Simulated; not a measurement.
# EuAsPt: parallel and opposed starts, part 2 of 2

Does EuAsPt prefer parallel or opposed moments?

Plane-wave spin-polarised DFT; first run at LDA with U = 6 eV on Eu f; each input names its own settings.

So far, largest site moment (μB): step 2 (run 1 (ferro ++)) 6.89; step 4 (run 3 (antiferro +−)) 6.89.

### 5. Start 4: antiferro q=(0,1/2,0) +−+−

Level of this step: LDA with U = 6 eV on Eu f; plane-wave spin-polarised DFT, collinear, default PAW files, self-consistent single point.

The density is converged from the given moments; the state reached depends on that start.

The cell is doubled to 12 atoms to hold this order.

File input.yaml:

```yaml
crystal:
  lattice:
    - [-2.1158131556, 2.1158131556, 7.4732050028]
    - [4.2316263112, -4.2316263112, 14.9464100056]
    - [2.1158131556, 2.1158131556, -7.4732050028]
  atoms:
    - { symbol: Eu, position: [0.74953758, 0.37476879, 0.0], spin: 7.0 }
    - { symbol: Eu, position: [0.74953758, 0.87476879, 0.0], spin: -7.0 }
    - { symbol: Eu, position: [0.49953758, 0.49976879, 0.5], spin: 7.0 }
    - { symbol: Eu, position: [0.49953758, 0.99976879, 0.5], spin: -7.0 }
    - { symbol: As, position: [0.33150603, 0.165753015, 0.0] }
    - { symbol: As, position: [0.33150603, 0.665753015, 0.0] }
    - { symbol: As, position: [0.08150603, 0.290753015, 0.5] }
    - { symbol: As, position: [0.08150603, 0.790753015, 0.5] }
    - { symbol: Pt, position: [0.91603045, 0.208015225, 0.5] }
    - { symbol: Pt, position: [0.91603045, 0.708015225, 0.5] }
    - { symbol: Pt, position: [0.16603045, 0.083015225, 0.0] }
    - { symbol: Pt, position: [0.16603045, 0.583015225, 0.0] }
magnetization:
  spin_polarized: true
kpoints:
  mp_grid: { grid: [14, 7, 14] }
hamiltonian:
  xc: lda
  hubbard:
    sites: [{ species: Eu, l: f, u_eff: 6.0 }]
    projectors: ortho-atomic
scf:
  occupations: { method: fermi_dirac, width: 0.1 }
  lower_state_search: "off"
checkpoint:
  write: ground.run
  compress: false
  write_wavefunctions: false
  write_every: 100000
```

Run with:

```console
$ dft run input.yaml --threads 8 --pin off --max-ram 15360MiB --backend cpu --events-out ev --progress --plain --runs-dir out
```

Numbers of over 12 decimals in the logs are rounded to 6 here.

The program printed:

```text
[...]
Crystal: 12 atoms, lattice volume = 267.640 Å³
Basis set: ecut = 420 eV, 5215 PW (Γ), FFT grids on a1+a3, a2+2a3, a3
Bands: 137, of which v1, the nominal top of the filled ones, is band 100 counted from 1 (99 counted from 0)
Symmetry: 2 space group operations
[...]
k-points: 372 of 1372 (time reversal used)
[...]
Free energy (F): -102348.689275 eV
[...]
Internal energy: -102348.526278 eV  (E = F + TS)
E sigma→0 (E₀):  -102348.607776 eV
Entropy (-TS):   -0.162997 eV (-13.583 meV/atom)
Fermi energy:    13.840515 eV
[...]
Occupation matrices written to <dir>
[key lines of the parts left out:]
SCF converged after 15 iterations
Magnetization: 0.0000 μB (100.0000 up, 100.0000 down)
```

Run time: 6.3 min. Hardware: 8 threads of Intel Xeon 6975P-C (Granite Rapids), shared host; peak memory 14 GiB; 38 min of CPU time.

The run ends antiferromagnetic, with moments up to 6.90 μB, 0.328 meV an atom below the first run in free energy.

### 6. Start 5: antiferro q=(1/2,1/2,1/2) +−+−

This order needs a doubled cell of 12 atoms.

This run holds the same structure in another cell (a 8.050 → 16.100 Å, b 16.100 → 14.946 Å, c 8.050 → 4.232 Å, α 149.5 → 90.0°, β 149.5 → 74.8°, γ 43.6 → 21.8°).

input.yaml, the sections that differ from step 5:

```yaml
crystal:
  lattice:
    - [-4.2316263112, 4.2316263112, 14.9464100056]
    - [0.0, 0.0, 14.9464100056]
    - [0.0, 4.2316263112, 0.0]
  atoms:
    - { symbol: Eu, position: [0.0, 0.74953758, 0.0], spin: 7.0 }
    - { symbol: Eu, position: [0.5, 0.74953758, 0.0], spin: -7.0 }
    - { symbol: Eu, position: [0.5, 0.99953758, 0.5], spin: 7.0 }
    - { symbol: Eu, position: [0.0, 0.99953758, 0.5], spin: -7.0 }
    - { symbol: As, position: [0.0, 0.33150603, 0.0] }
    - { symbol: As, position: [0.5, 0.33150603, 0.0] }
    - { symbol: As, position: [0.5, 0.58150603, 0.5] }
    - { symbol: As, position: [0.0, 0.58150603, 0.5] }
    - { symbol: Pt, position: [0.0, 0.41603045, 0.5] }
    - { symbol: Pt, position: [0.5, 0.41603045, 0.5] }
    - { symbol: Pt, position: [0.0, 0.16603045, 0.0] }
    - { symbol: Pt, position: [0.5, 0.16603045, 0.0] }
kpoints:
  mp_grid: { grid: [7, 14, 14] }
# magnetization, hamiltonian, scf, checkpoint: as in step 5
```

The program printed:

```text
[...]
Crystal: 12 atoms, lattice volume = 267.640 Å³
Basis set: ecut = 420 eV, 5161 PW (Γ), FFT grids on a1−a2−a3, a2, a3
Bands: 137, of which v1, the nominal top of the filled ones, is band 100 counted from 1 (99 counted from 0)
Symmetry: 4 space group operations
[...]
k-points: 256 of 1372 (time reversal used)
[...]
Free energy (F): -102348.685226 eV
[...]
Internal energy: -102348.520328 eV  (E = F + TS)
E sigma→0 (E₀):  -102348.602777 eV
Entropy (-TS):   -0.164898 eV (-13.742 meV/atom)
Fermi energy:    13.839363 eV
[...]
Occupation matrices written to <dir>
[key lines of the parts left out:]
SCF converged after 17 iterations
Magnetization: 0.0000 μB (100.0000 up, 100.0000 down)
```

The job ended after 2.8 min (8 threads; peak memory 12 GiB).

The run ends antiferromagnetic, with moments up to 6.89 μB.

### 7. Energies of the orders

Lowest of the starts tried; no proof of the ground state. Ranking, by row:

| typed order | final state | order kept | energy over the lowest (meV an atom) | energy (meV a magnetic atom) | largest moment (μB) | net moment (μB a cell) | atoms |
| --- | --- | --- | --- | --- | --- | --- | --- |
| antiferro q=(0,1/2,0) +-+- | antiferromagnetic | yes | 0 | 0 | 6.897 | 0 | 12 |
| antiferro +- | antiferromagnetic | yes | 0.327 | 0.98 | 6.894 | 0 | 6 |
| ferro ++ | ferromagnetic | yes | 0.328 | 0.984 | 6.891 | 13.96 | 6 |
| antiferro q=(1/2,1/2,1/2) +-+- | antiferromagnetic | yes | 0.337 | 1.012 | 6.894 | 0 | 12 |

### 8. Results

| Quantity | Value |
| --- | --- |
| lowest state found | antiferromagnetic (typed antiferro q=(0,1/2,0) +−+−) |
| largest site moment in that state | 6.90 μB |
| net moment a cell in that state | 0 μB |
| next state | antiferromagnetic, 0.980 meV a magnetic atom higher |

In words: Of the runs that finished, the antiferromagnetic state from the start «antiferro q=(0,1/2,0) +−+−» lies lowest, with moments up to 6.90 μB, 0.98 meV a magnetic atom below the next, another antiferromagnetic state. The two lowest states lie so close that the mesh, the functional or spin–orbit coupling could swap them. The moments on Eu change by no more than 1 % between the orders, so they keep their size. Not in the ranking, since the run did not finish: «antiferro q=(0,0,1/2) +−+−». These are free energies at a smearing of 0.1 eV; extrapolated to zero width the step to the next state is 1.14 meV a magnetic atom.

Caveats: Only free energies at a smearing of 0.1 eV are compared; with states at the Fermi level the differences shift at zero width. Only 4 distinct collinear end states were compared; further patterns, canted and longer-period orders are not in the ranking. Computed site moments are spin alone, and a bulk measurement is set against the net moment of the parallel state; measured ones hold the orbital part as well. The cell is a computed entry of a database, at its computed volume; whether it is the phase that this substance takes at low temperature was not checked, so the results belong to this structure alone. The program's own search for lower states was off in the run that this rests on. The 4f shell is half filled, so it carries no orbital moment to first order.

Comparison with the measured values:

```
                                     quantity  measured  LDA with U = 6 eV on Eu f
moment (net of the parallel state, a Eu) (μB)         7              6.98 (-0.3 %)
```

Measured values from arxiv:2111.03879 (2021).

**Verdict.** The moment is off by -0.3 %. No cell relaxation is part of this session.

[Logs and program files are shortened in this print: banners, set-up blocks, solver, clock and traceback lines can be left out without a mark of their own.]

[Logs are printed without paths, hosts, clocks, repeated set-up lines and the standing remarks that a program may print on its own settings, such as how far it seeks lower states.]

[Hosts, paths, dates, database ids (printed as entryN), source tags and the programs' standing remarks are cut or masked in the printed files.]

[Where a cell is said to come from a database of computed structures, the database is the Materials Project.]
